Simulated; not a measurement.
# Formation energy and levels of the substitutional impurity Te_O in SnO2 (P4_2/mnm)

Aim: at which Fermi levels does Te_O in SnO2 (P4_2/mnm) change its charge? The model is a cell of 72 host atoms with 1 O taken out and 1 Te put in.

Main program and level: unnamed code; place-levels on r2SCAN runs: charge-transition levels and formation energies with image-charge correction and potential alignment at the atomic sites; PAW set soft_1.

Experimental background.

For SnO2, rutile (undoped SnO2, literature value), “Effect of Cu F Co-doping on the Properties of AgSnO2 Contact” (2019, pmc:6679235) quotes earlier work: band gap (band gap of intrinsic SnO2, quoted experimental value) 3.6 eV [Literature value cited in passing in the theory part; measurement method, temperature and …].

**1. Set-up**

The cell holds 72 atoms: 24 Sn, 47 O and 1 Te. Cell: a = 9.516 Å, b = 9.516 Å, c = 9.602 Å, α = 90.0°, β = 90.0°, γ = 90.0°. It derives from SnO2 (space group P4_2/mnm). Nearest the centre at fractional (0.403, 0.597, 0.500): Te28 at 0.00 Å, Sn25 at 2.06 Å, Sn62 at 2.07 Å, Sn68 at 2.07 Å, O45 at 2.61 Å, O65 at 2.92 Å, O71 at 2.92 Å, O30 at 2.92 Å.

Screening for the image-charge correction: ε∞ = (4.60, 4.60, 4.91), ε0 = (13.48, 13.48, 10.42), from a response run on this crystal (DFPT, PBEsol) at that run's own cell.

The cell's shortest repeat is 9.5 Å.

**2. What was run first**

Levels follow from differences of total energies between charge states, each relaxed by itself.

Random displacements of about 0.05 Å break the site symmetry at the start, so that the relaxation can reach a distorted minimum if there is one. Forces are taken at one point at (¼, ¼, ¼). The cell holds 1 electron more than the neutral one, with a uniform background that keeps it neutral on the whole. The electron count is odd, so at least one spin is unpaired; this run locks the moment at 1 μB.

The sampling was tested on the host first: at the k-points planned (1x1x1 shifted 0.25 0.25 0.25) its energy lies 0.000 eV an atom from the dense-mesh value, under the bound of 0.02 eV set for this test; that bounds the host's error, not the defect's.

One state's input; the others differ in charge, spin, start and seed, and in occupations where the table says so.

Contents of qm1_M1.relax/input.yaml:

```yaml
crystal:
  lattice:
    - [9.51550307, 0.0, 0.0]
    - [0.0, 9.51550307, 0.0]
    - [0.0, 0.0, 9.60204439]
  atoms:
    - { symbol: Sn, position: [0.25, 0.25, 0.16666667] }
    - { symbol: Sn, position: [0.0, 0.0, 0.0] }
[... 4 atom lines left out ...]
    - { symbol: Sn, position: [0.25, 0.25, 0.5] }
[... 1 atom line left out ...]
    - { symbol: O, position: [0.09702862, 0.40297138, 0.5] }
[... 2 atom lines left out ...]
    - { symbol: O, position: [0.34702862, 0.34702862, 0.33333333] }
[... 5 atom lines left out ...]
    - { symbol: O, position: [0.34702862, 0.34702862, 0.66666667] }
    - { symbol: Sn, position: [0.25, 0.75, 0.16666667] }
[... 2 atom lines left out ...]
    - { symbol: O, position: [0.40297138, 0.59702862, 0.16666667] }
[... 2 atom lines left out ...]
    - { symbol: Sn, position: [0.25, 0.75, 0.5] }
[... 2 atom lines left out ...]
    - { symbol: Te, position: [0.40297138, 0.59702862, 0.5] }
    - { symbol: O, position: [0.15297138, 0.65297138, 0.33333333] }
    - { symbol: O, position: [0.34702862, 0.84702862, 0.33333333] }
[... 3 atom lines left out ...]
    - { symbol: O, position: [0.40297138, 0.59702862, 0.83333333] }
    - { symbol: O, position: [0.15297138, 0.65297138, 0.66666667] }
    - { symbol: O, position: [0.34702862, 0.84702862, 0.66666667] }
[... 8 atom lines left out ...]
    - { symbol: O, position: [0.59702862, 0.40297138, 0.5] }
[... 15 atom lines left out ...]
    - { symbol: Sn, position: [0.75, 0.75, 0.5] }
    - { symbol: Sn, position: [0.5, 0.5, 0.33333333] }
    - { symbol: O, position: [0.59702862, 0.90297138, 0.5] }
[... 1 atom line left out ...]
    - { symbol: O, position: [0.65297138, 0.65297138, 0.33333333] }
[... 2 atom lines left out ...]
    - { symbol: Sn, position: [0.5, 0.5, 0.66666667] }
[... 2 atom lines left out ...]
    - { symbol: O, position: [0.65297138, 0.65297138, 0.66666667] }
    - { symbol: O, position: [0.84702862, 0.84702862, 0.66666667] }
  host:
    repeats: [2, 2, 3]
    atoms:
      - { symbol: Sn, position: [0.5, 0.5, 0.5] }
      - { symbol: Sn, position: [0.0, 0.0, 0.0] }
      - { symbol: O, position: [0.19405723, 0.80594277, 0.5] }
      - { symbol: O, position: [0.80594277, 0.19405723, 0.5] }
      - { symbol: O, position: [0.30594277, 0.30594277, 0.0] }
      - { symbol: O, position: [0.69405723, 0.69405723, 0.0] }
total_charge: -1
basis:
  ecutwfc: 500
  xc_grid: 2
hamiltonian:
  xc: r2scan
  pseudopotentials: { kind: paw, paw: { folder: soft_1 } }
kpoints:
  mp_grid: { grid: [1, 1, 1], shift: [0.25, 0.25, 0.25] }
magnetization:
  spin_polarized: true
  initial_magnetization: 1
  spin_locking: { lock_magnetization: hard }
scf:
  occupations: { method: fixed }
  max_iter: 60
output:
  forces: true
  charged_corrections:
    epsilon: [4.6, 4.6, 4.91]
    static_epsilon: [13.48, 13.48, 10.42]
    defect_position: [0.402971, 0.597029, 0.5]
relax:
  f_tol: 0.02
  max_steps: 80
  random_displacement: { amplitude: 0.05, seed: 1165 }
checkpoint:
  write: "../qm1_M1.relax.run"
  compress: false
  write_wavefunctions: true
  write_every: 100000
```

On the command line:

```sh
> dft run input.yaml --threads 4 --pin off --max-ram 15073MiB --backend cpu --events-out ev --progress --plain --runs-dir out
```

The relaxed structure is kept and the sampling changed to a 2×2×2 shifted mesh.

The run of this state that the levels use, under r2SCAN:

Contents of qm1_M1.point/input.yaml:

```yaml
crystal:
  checkpoint: "../qm1_M1.relax.run"
  host: checkpoint
total_charge: -1
basis:
  ecutwfc: 500
  xc_grid: 2
hamiltonian:
  xc: r2scan
  pseudopotentials: { kind: paw, paw: { folder: soft_1 } }
kpoints:
  mp_grid: { grid: [2, 2, 2], shift: [0.5, 0.5, 0.5] }
magnetization:
  spin_polarized: true
  initial_magnetization: 1
  spin_locking: { lock_magnetization: hard }
scf:
  occupations: { method: fermi_dirac, width: 0.01 }
  max_iter: 60
output:
  forces: true
  eigenvalues: true
  charged_corrections:
    epsilon: [4.6, 4.6, 4.91]
    static_epsilon: [13.48, 13.48, 10.42]
    defect_position: [0.402971, 0.597029, 0.5]
  eigenstates: { localisation: true }
  populations: true
  efg: {}
  band_densities: [{ bands: [v1, v1] }, { bands: [c1, c1] }]
  write_density: true
  write_potential: true
  volumetric_format: npy
checkpoint:
  read: "../qm1_M1.relax.run"
  write: "../qm1_M1.point.run"
  compress: false
  write_wavefunctions: false
  write_every: 100000
```

Relaxations under r2SCAN at one point at (¼, ¼, ¼); times on 4 threads of Arm Neoverse V1, shared host:

```
charge  moment (μB)  occupations    outcome  steps  largest displacement against the far atoms (Å)    time
    −1            1        fixed  converged     18                                            1.01  20 min
     0            0        fixed  converged     23                                            1.00  13 min
    +1            1        fixed  converged     21                                            1.18  23 min
```

Single points under r2SCAN at a 2×2×2 shifted mesh; times on 4 threads of Arm Neoverse V1, shared host:

```
charge  moment (μB)  occupations    outcome     time
    −1            1  fermi-dirac  converged  8.2 min
     0            0  fermi-dirac  converged  3.6 min
    +1            1  fermi-dirac  converged  7.7 min
```

Distances (Å) from Te28 to the nearest atoms after relaxation with r2SCAN:

```
charge  moment (μB)       1.      2.       3.       4.       5.      6.
    −1            1  Sn 2.60  O 2.61   O 2.61  Sn 2.63  Sn 2.63  O 2.91
     0            0  Sn 2.59  O 2.60   O 2.62  Sn 2.63  Sn 2.63  O 2.89
    +1            1   O 2.35  O 2.50  Sn 2.61  Sn 2.66  Sn 2.70  O 2.84
```

**3. Placing the levels, r2SCAN**

A charged cell interacts with its images and the background, and its potential has another zero than the host's. place-levels removes the first by a point-charge model, screened by the static dielectric constant since the ions have relaxed around the charge, and the second by comparing potentials at atoms far from the defect.

The host is a run of the defect-free crystal in the same cutoffs, grids and k-points, so that basis and sampling errors cancel in part in the differences. The host is run in a cell of 6 atoms on a matching mesh. Its band edges are searched through the zone by a band path, so the gap is smaller than, or equal to, that on the mesh. Chemical potentials are energies per atom of O (O2 molecule) and Te (trigonal tellurium), run with the same functional and cutoff.

Contents of levels.point.yaml:

```yaml
host:
  run: host.point.run
states: [qm1_M1.point.run, q0.point.run, qp1_M1.point.run]
geometry_from:
  qm1_M1.point.run: qm1_M1.relax.run
  q0.point.run: q0.relax.run
  qp1_M1.point.run: qp1_M1.relax.run
  host.point.run: host.relax.run
chemical_potentials:
  O:
    energy: -565.989614
    dataset: <sha256 of the dataset>
  Te:
    energy: -6994.903559
    dataset: <sha256 of the dataset>
epsilon: [4.6, 4.6, 4.91]
static_epsilon: [13.48, 13.48, 10.42]
vertical:
  - { from: qm1_M1.point.run, to: qm1_M1.point_neutral.run }
  - { from: qp1_M1.point.run, to: qp1_M1.point_neutral.run }
```

On the command line:

```sh
> dft place-levels levels.point.yaml -- --threads 4 --pin off --max-ram 15073MiB
```

Numbers of over 12 decimals in the logs are rounded to 6 here.

Output:

```text
[... repeated set-up lines and file paths are left out, and long positions are rounded to six places ...]
(+1/0) 1.574 eV above the valence edge, 0.221 eV under the conduction edge
(0/-1) 1.813 eV above the valence edge (+3.086 eV without the band-filling correction), in the conduction band
formation energy of charge +1: +7.147 eV with the Fermi level at the valence edge
formation energy of charge 0: +8.721 eV with the Fermi level at the valence edge
formation energy of charge -1: +10.534 eV with the Fermi level at the valence edge
vertical -1 to 0: no energy, since no alignment is typed
  the change from vertical[0].from (qm1_M1.point.run) to vertical[0].to (qm1_M1.point_neutral.run): by its potential at epsilon [4.6, 4.6, 4.91] it stands at 0.924 0.691 0.499, with an rms radius of about 5.8 Å (3.3 3.6 3.1 Å across the planes of the cell's [...]
vertical +1 to 0: no energy, since no alignment is typed
  the change from vertical[1].from (qp1_M1.point.run) to vertical[1].to (qp1_M1.point_neutral.run): by its spins about the atoms it stands at 0.246 0.589 0.511, with an rms radius of about 2.7 Å (1.8 1.2 1.6 Å across the planes of the cell's vectors); [...]
  edges by r2scan, gap 1.795 eV; the host is sampled to repeats of 26.91 Å
  the defect's cells are sampled to repeats of 26.91 Å, like sampling
  charge +1: -178661.5179 eV with its correction of +0.542 eV, at epsilon [13.48, 13.48, 10.42], aligned at sites: +0.3698 eV, mean over 39 atomic sites at or beyond 4.76 Å from the defect at [0.4030, 0.5970, 0.5000], with -0.026508 for the charge's moments [...]
  charge 0: +0.000 eV for its dipole among its images, +0.000 omitted
  charge -1: -178638.9898 eV with its correction of -0.322 eV, at epsilon [13.48, 13.48, 10.42], aligned at sites: +0.4943 eV, mean over 39 atomic sites at or beyond 4.76 Å from the defect at [0.4030, 0.5970, 0.5000], with -0.024216 for the charge's moments [...]
  of states[2] (qp1_M1.point.run): it parts from the run at its places by a charge that spreads by about 1.8 Å along one vector (1.6 Å or more is wide), by the spins about the atoms, where the cell does not tell a trapped carrier from a band state. [...]
  of states[1] (q0.point.run): its alignment with the host at atomic sites is doubtful: the mean over the far sites moves by -0.0937 eV from their farther parts to their nearer, more than 0.05 eV. [...]
  of states[0] (qm1_M1.point.run): it parts from the run at its places by a charge that spreads by about 3.6 Å along one vector (1.6 Å or more is wide), by its potential at epsilon [4.6, 4.6, 4.91], taken for that of held ions (one typed too small widens it), [...]
  of vertical[0].from (qm1_M1.point.run): its displacements don't fall off away from the defect: farther atoms stand 0.052 Å off the host's places. [...]
  of vertical[0].to (qm1_M1.point_neutral.run): its displacements don't fall off away from the defect: farther atoms stand 0.052 Å off the host's places. [...]
  of vertical[1].from (qp1_M1.point.run): its displacements don't fall off away from the defect: farther atoms stand 0.061 Å off the host's places. [...]
  of vertical[1].to (qp1_M1.point_neutral.run): its displacements don't fall off away from the defect: farther atoms stand 0.061 Å off the host's places. [...]
```

Run time: 0.45 s. Hardware: 4 threads of Arm Neoverse V1, shared host.

[end of part 1 of 2]

[Logs are printed without paths, hosts, clocks, repeated set-up lines and the standing remarks that a program may print on its own settings, such as how far it seeks lower states.]

[Hosts, paths, dates, database ids (printed as entryN), source tags and the programs' standing remarks are cut or masked in the printed files.]

[Where a table of states has a column of steps, it counts the stored structures, which are thinned; the runs took as many ionic steps or more.]

[A defect's name tells the site on which it was built; relaxed atoms can leave that site.]

[For some hosts the program warned that the k-mesh of the response run may be too coarse for force constants and the static dielectric constant; such warnings are not shown here.]
